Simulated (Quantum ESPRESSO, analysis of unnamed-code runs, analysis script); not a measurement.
# AlP (F-43m):B_Al, transition levels from a 54-atom cell (Quantum ESPRESSO)

Aim: transition levels and formation energies of B_Al in AlP (F-43m), from a cell of 54 host atoms with 1 Al taken out and 1 B put in.

Main program and level: Quantum ESPRESSO 7.5; Quantum ESPRESSO plane-wave DFT, PBEsol, GBRV 1.5 PBEsol potentials.

### Step 1. Set-up

The cell holds 54 atoms: 26 Al, 27 P and 1 B. Cell: a = 11.598 Å, b = 11.598 Å, c = 11.598 Å, α = 60.0°, β = 60.0°, γ = 60.0°. It derives from AlP (space group F-43m). Nearest the centre at fractional (0.333, 0.667, 0.667): B35 at 0.00 Å, P30 at 2.37 Å, P34 at 2.37 Å, P18 at 2.37 Å, P36 at 2.37 Å, Al47 at 3.87 Å, Al51 at 3.87 Å, Al53 at 3.87 Å.

As a file:

```
CELL_PARAMETERS angstrom
0.00000 8.20136 8.20136
8.20136 0.00000 8.20136
8.20136 8.20136 0.00000
ATOMIC_POSITIONS crystal
Al 0.00000 0.00000 0.00000
P 0.08333 0.08333 0.08333
Al 0.00000 0.00000 0.33333
P 0.08333 0.08333 0.41667
Al 0.00000 0.00000 0.66667
P 0.08333 0.08333 0.75000
Al 0.00000 0.33333 0.00000
P 0.08333 0.41667 0.08333
Al 0.00000 0.33333 0.33333
P 0.08333 0.41667 0.41667
Al 0.00000 0.33333 0.66667
P 0.08333 0.41667 0.75000
Al 0.00000 0.66667 0.00000
P 0.08333 0.75000 0.08333
Al 0.00000 0.66667 0.33333
P 0.08333 0.75000 0.41667
Al 0.00000 0.66667 0.66667
P 0.08333 0.75000 0.75000
Al 0.33333 0.00000 0.00000
P 0.41667 0.08333 0.08333
Al 0.33333 0.00000 0.33333
P 0.41667 0.08333 0.41667
Al 0.33333 0.00000 0.66667
P 0.41667 0.08333 0.75000
Al 0.33333 0.33333 0.00000
P 0.41667 0.41667 0.08333
Al 0.33333 0.33333 0.33333
P 0.41667 0.41667 0.41667
Al 0.33333 0.33333 0.66667
P 0.41667 0.41667 0.75000
Al 0.33333 0.66667 0.00000
P 0.41667 0.75000 0.08333
Al 0.33333 0.66667 0.33333
P 0.41667 0.75000 0.41667
B 0.33333 0.66667 0.66667
P 0.41667 0.75000 0.75000
Al 0.66667 0.00000 0.00000
P 0.75000 0.08333 0.08333
Al 0.66667 0.00000 0.33333
P 0.75000 0.08333 0.41667
Al 0.66667 0.00000 0.66667
P 0.75000 0.08333 0.75000
Al 0.66667 0.33333 0.00000
P 0.75000 0.41667 0.08333
Al 0.66667 0.33333 0.33333
P 0.75000 0.41667 0.41667
Al 0.66667 0.33333 0.66667
P 0.75000 0.41667 0.75000
Al 0.66667 0.66667 0.00000
P 0.75000 0.75000 0.08333
Al 0.66667 0.66667 0.33333
P 0.75000 0.75000 0.41667
Al 0.66667 0.66667 0.66667
P 0.75000 0.75000 0.75000
```

The host's dielectric constants go in as inputs: 8.58 for the electrons alone, 10.80 with the ions, from a response run on this crystal (DFPT, PBEsol, ph.x of Quantum ESPRESSO) at that run's own cell.

The cell's shortest repeat is 11.6 Å.

### Step 2. Quantum ESPRESSO: the charge states

Each charge needs its own total energy at its own relaxed structure. These runs start from structures relaxed at a lower cutoff in the same cell. A uniform background keeps charged cells neutral.

Method: Quantum ESPRESSO plane-wave DFT, PBEsol, GBRV 1.5 PBEsol potentials. One state in full; the table below says how the others differ.

File pw.in:

```
&CONTROL
  calculation = 'relax'
  prefix = 'pwscf'
  outdir = './tmp'
  pseudo_dir = './pseudo'
  tprnfor = .true.
  disk_io = 'low'
  nstep = 70
  forc_conv_thr = 0.00097
  etot_conv_thr = 0.0001
/
&SYSTEM
  ibrav = 0
  nat = 54
  ntyp = 3
  ecutwfc = 40
  ecutrho = 324
  nbnd = 113
  occupations = 'fixed'
  nspin = 2
  starting_magnetization(1) = 0.1667
  starting_magnetization(2) = 0.1
  starting_magnetization(3) = 0.1667
  tot_magnetization = 1
  tot_charge = -1
  nosym = .true.
/
&ELECTRONS
  conv_thr = 5d-08
  electron_maxstep = 100
  mixing_beta = 0.3
/
&IONS
  ion_dynamics = 'bfgs'
/
ATOMIC_SPECIES
Al    26.9815 al_pbesol_v1.uspp.F.UPF
P     30.9738 p_pbesol_v1.5.uspp.F.UPF
B     10.8100 b_pbesol_v1.4.uspp.F.UPF
CELL_PARAMETERS angstrom
   0.0000000000    8.2013631476    8.2013631476
   8.2013631476    0.0000000000    8.2013631476
   8.2013631476    8.2013631476    0.0000000000
ATOMIC_POSITIONS crystal
Al    -0.0001276946   -0.0002105037   -0.0002219516
P      0.0842461687    0.0829708015    0.0830234841
[... 2 atom lines left out ...]
Al     0.0060339465   -0.0086889566    0.6685984379
[... 12 atom lines left out ...]
P      0.1141939545    0.7404499424    0.7406896950
[... 2 atom lines left out ...]
Al     0.3349443105   -0.0085930486    0.3394654659
[... 3 atom lines left out ...]
Al     0.3349985841    0.3396067296   -0.0087979134
[... 4 atom lines left out ...]
P      0.4067900618    0.4479707597    0.7403550170
Al     0.3327114658    0.6661552672   -0.0069414954
[... 2 atom lines left out ...]
P      0.4067368726    0.7405496920    0.4477656364
B      0.3323522113    0.6661626649    0.6659662685
P      0.4059105803    0.7395426482    0.7390477148
[... 10 atom lines left out ...]
Al     0.6576459071    0.3396291404    0.6685114487
[... 3 atom lines left out ...]
Al     0.6576252663    0.6684928452    0.3396866256
[... 1 atom line left out ...]
Al     0.6599888319    0.6660968817    0.6658895528
P      0.7503823799    0.7490848099    0.7490788760
K_POINTS crystal
1
0.25 0.25 0.25 1.0
```

File pp_potential.in:

```
&INPUTPP
  prefix = 'pwscf'
  outdir = './tmp'
  filplot = 'potential.dat'
  plot_num = 11
/
&PLOT
  nfile = 1
  filepp(1) = 'potential.dat'
  iflag = 3
  output_format = 6
  fileout = 'potential.cube'
/
```

Command:

```sh
OMP_NUM_THREADS=1 mpirun -n 4 pw.x -in pw.in > pw.out
OMP_NUM_THREADS=1 mpirun -n 4 pp.x -in pp_potential.in > pp_potential.out
```

The program printed:

```text
[shortened: banners, details of potentials and solvers, and blank lines are left out]
     Message from routine setup:
     the system is metallic, specify occupations
     bravais-lattice index     =            0
     lattice parameter (alat)  =      21.9179  a.u.
     unit-cell volume          =    7445.3432 (a.u.)^3
     number of atoms/cell      =           54
     number of atomic types    =            3
     number of electrons       =       217.00 (up: 109.00, down: 108.00)
     number of Kohn-Sham states=          113
     kinetic-energy cutoff     =      40.0000  Ry
     charge density cutoff     =     324.0000  Ry
     scf convergence threshold =      5.0E-08
     mixing beta               =       0.3000
     number of iterations used =            8  plain     mixing
     energy convergence thresh.=      1.0E-04
     force convergence thresh. =      9.7E-04
     Exchange-correlation= SLA  PW   PSX  PSC
                           (   1   4  10   8   0   0   0)
     nstep                     =           70
     crystal axes: (cart. coord. in units of alat)
               a(1) = (   0.000000   0.707107   0.707107 )
               a(2) = (   0.707107   0.000000   0.707107 )
               a(3) = (   0.707107   0.707107   0.000000 )
     PseudoPot. # 1 for Al read from file:
     al_pbesol_v1.uspp.F.UPF
     Pseudo is Ultrasoft + core correction, Zval =  3.0
[...]
PseudoPot. # 2 for P  read from file:
     p_pbesol_v1.5.uspp.F.UPF
     Pseudo is Ultrasoft + core correction, Zval =  5.0
[...]
PseudoPot. # 3 for B  read from file:
     b_pbesol_v1.4.uspp.F.UPF
[...]
Smooth grid:   254491 G-vectors     FFT dimensions: (  90,  90,  90)
     Generating pointlists ...
     new r_m :   0.0840 (alat units)  1.8418 (a.u.) for type    1
     new r_m :   0.0735 (alat units)  1.6107 (a.u.) for type    2
     new r_m :   0.0735 (alat units)  1.6107 (a.u.) for type    3
     starting charge     215.9343, renormalised to     217.0000
     Self-consistent Calculation
     iteration #  1     ecut=    40.00 Ry     beta= 0.30
     total energy              =    -598.64699718 Ry
     estimated scf accuracy    <       2.44223997 Ry
     total magnetization       =     1.00 Bohr mag/cell
[...]
iteration # 13     ecut=    40.00 Ry     beta= 0.30
[...]
k = 0.1768 0.1768 0.1768 ( 31782 PWs)   bands (ev):
    -6.6778  -6.1543  -5.8018  -5.5908  -5.5908  -5.4804  -5.3861  -5.3860
[...]
k = 0.1768 0.1768 0.1768 ( 31782 PWs)   bands (ev):
    -6.6443  -6.1280  -5.7865  -5.5786  -5.5785  -5.4718  -5.3750  -5.3750
[...]
highest occupied, lowest unoccupied level (ev):     6.6796    6.8426
!    total energy              =    -598.83839392 Ry
     estimated scf accuracy    <       0.00000002 Ry
[...]
total magnetization       =     1.00 Bohr mag/cell
     absolute magnetization    =     1.11 Bohr mag/cell
     convergence has been achieved in  13 iterations
     Forces acting on atoms (cartesian axes, Ry/au):
     atom    1 type  1   force =     0.00036133    0.00006893    0.00007616
[...]
Total force =     0.002631     Total SCF correction =     0.000135
[...]
bfgs converged in   1 scf cycles and   0 bfgs steps
[...]
End of BFGS Geometry Optimization
     Final energy             =    -598.8383939161 Ry
[...]
ATOMIC_POSITIONS (crystal)
Al              -0.0001276946       -0.0002105037       -0.0002219516
[...]
JOB DONE.
```

It took 3.5 min on 4 MPI ranks of Arm Neoverse V1, shared host; peak memory 3.6 GiB; 14 min of CPU time.

The runs, on 4 MPI ranks of Arm Neoverse V1, shared host:

| charge | moment held (μB) | k-points | occupations | outcome | force calls | largest force component (eV/Å) | time |
| --- | --- | --- | --- | --- | --- | --- | --- |
| 0 | no spin | one point at (¼, ¼, ¼) | fixed | converged | 3 | 0.021 | 3.8 min |
| 0 | no spin | 2×2×2 shifted by half a step | fixed | converged | 1 | 0.084 | 5.4 min |
| −1 | 1 | one point at (¼, ¼, ¼) | fixed | converged | 1 | 0.012 | 3.5 min |
| −1 | 1 | 2×2×2 shifted by half a step | fixed | converged | 1 | 0.19 | 12 min |
| +1 | 1 | one point at (¼, ¼, ¼) | fixed | converged | 1 | 0.022 | 3.5 min |
| +1 | 1 | 2×2×2 shifted by half a step | fixed | converged | 1 | 0.13 | 11 min |

### Step 3. Corrections and levels

A charged cell interacts with its periodic copies and the background. The energy of a point charge, screened by the host's static dielectric constant, removes the leading part. The potential at far atoms (Gaussian weight of 0.7 Å), less the host's and less the model's, gives a shift, which enters times the charge.

The host is the defect-free supercell at the same k-points; band edges come from the unit cell, dense mesh. Chemical potentials: Al (fcc), B (alpha-rhombohedral (B12)) and P (black phosphorus), in the same program.

Quantum ESPRESSO, by state, in eV:

| charge | moment (μB) | energy over the host, electrons at the valence top | point-charge term | shift at far sites | its spread | correction |
| --- | --- | --- | --- | --- | --- | --- |
| 0 | 0 | 5.966 | 0.000 | -0.017 | 0.018 | 0.000 |
| −1 | 1 | 7.653 | 0.186 | 0.055 | 0.015 | 0.131 |
| +1 | 1 | 6.149 | 0.186 | -0.094 | 0.024 | 0.092 |

Potentials at atomic sites for charge −1, some of the atoms:

| atom | distance from the model charge, at the starting site (Å) | potential less the host's (eV) | point-charge model (eV) |
| --- | --- | --- | --- |
| P36 | 2.063 | -0.153 | 0.284 |
| P18 | 2.075 | -0.221 | 0.281 |
| Al25 | 3.779 | -0.028 | 0.017 |
| Al5 | 3.781 | -0.028 | 0.017 |
| Al23 | 3.783 | -0.038 | 0.017 |
| Al33 | 3.795 | -0.034 | 0.016 |
| P8 | 4.521 | -0.004 | -0.027 |
| P28 | 4.528 | -0.025 | -0.027 |
| P52 | 4.533 | -0.052 | -0.028 |
| P22 | 4.534 | -0.052 | -0.028 |
| Al1 | 5.464 | -0.040 | -0.063 |
| Al7 | 5.469 | -0.020 | -0.063 |
| P24 | 5.949 | 0.017 | -0.052 |
| P20 | 5.953 | 0.008 | -0.052 |
| Al41 | 6.693 | -0.006 | -0.063 |
| Al9 | 6.695 | -0.010 | -0.063 |
| P44 | 7.098 | -0.009 | -0.077 |
| P38 | 7.099 | -0.021 | -0.077 |

Levels between the charges obtained, the lowest state of each, in eV from the valence top:

| level | corrected | uncorrected |
| --- | --- | --- |
| (+1/0) | -0.274 | -0.182 |
| (0/−1) | 1.818 | 1.687 |

Limit set by the element alone; other compounds of these elements are not counted. Chemical potentials from the elements' reference states: Al 0.00 eV, P -1.14 eV, B 0.00 eV. Formation energies (Al-rich), with the Fermi level at the valence top and at the conduction bottom (gap 1.45 eV):

| charge | at valence top (eV) | at conduction bottom (eV) | correction included (eV) |
| --- | --- | --- | --- |
| +1 | 2.06 | 3.51 | 0.09 |
| 0 | 1.78 | 1.78 | 0.00 |
| −1 | 3.60 | 2.15 | 0.13 |

```tsv
Fermi level (eV)	lowest formation energy (eV)
0.00	1.78
0.13	1.78
0.26	1.78
0.40	1.78
0.53	1.78
0.66	1.78
0.79	1.78
0.92	1.78
1.05	1.78
1.19	1.78
1.32	1.78
1.45	1.78
```

Limit set by the element alone; other compounds of these elements are not counted. Chemical potentials from the elements' reference states: P 0.00 eV, Al -1.14 eV, B 0.00 eV. Formation energy by charge state (P-rich; gap 1.45 eV):

| charge | at valence top (eV) | at conduction bottom (eV) | correction included (eV) |
| --- | --- | --- | --- |
| +1 | 0.91 | 2.36 | 0.09 |
| 0 | 0.64 | 0.64 | 0.00 |
| −1 | 2.46 | 1.01 | 0.13 |

(Fermi level (eV), lowest formation energy (eV)): (0.00, 0.64), (0.13, 0.64), (0.26, 0.64), (0.40, 0.64), (0.53, 0.64), (0.66, 0.64), (0.79, 0.64), (0.92, 0.64), (1.05, 0.64), (1.19, 0.64), (1.32, 0.64), (1.45, 0.64)

### Step 4. What came out

- gap of the host: 1.45 eV
- formation energy at charge 0, Fermi level at the valence top, the exchanged atoms from their elements: 1.78 eV

With Quantum ESPRESSO, B_Al has no stable level inside the gap between charges −1 and +1 (the lowest state changes at (+1/0) -0.27 and (0/−1) 1.82 eV), in a gap of 1.45 eV. The largest correction, 0.131 eV at charge −1, is 0.186 eV from the point charge and -0.055 eV from the shift. Of the steps between neighbouring charges, (+1/0) (-0.27 eV) and (0/−1) (1.82 eV) lie outside the gap. Where such a step puts a carrier into a host band, it costs more at these k-points than at the band edge (no band-filling term is applied), and its value means little; where the carrier stays bound, the too small gap or a large relaxation puts the step outside. At charge +1 the farther half of the atoms holds 50 % of the site moments, so the unpaired carrier is spread over the cell. At charge −1 the highest filled level, taken at these k-points, reaches the height of the host's conduction bottom or passes it, so a bound state there is at best a resonance with the band. At charge +1 the lowest empty level stands within 0.1 eV of the host's valence top or under it, so that hole isn't clearly bound. At the relaxations' single k-point the defect-free supercell missed the unit cell's energy by 0.09 eV an atom, so the energies were taken again on a 2×2×2 mesh, where forces reach 0.19 eV/Å: the structures are not quite minima there. The foreign element is taken from its own standard phase; compounds that it forms with the host's elements would lower its chemical potential, for oxides and fluorides by several eV, and raise these energies as much. Keep in mind: PBEsol makes the gap too small and tends to spread out bound carriers; force components of up to 0.19 eV/Å remain in a run at the final settings.

[Logs are printed without paths, hosts, clocks, repeated set-up lines and the standing remarks that a program may print on its own settings, such as how far it seeks lower states.]

[Hosts, paths, dates, database ids (printed as entryN), source tags and the programs' standing remarks are cut or masked in the printed files.]

[Where a table of states has a column of steps, it counts the stored structures, which are thinned; the runs took as many ionic steps or more.]

[For some hosts the program warned that the k-mesh of the response run may be too coarse for force constants and the static dielectric constant; such warnings are not shown here.]
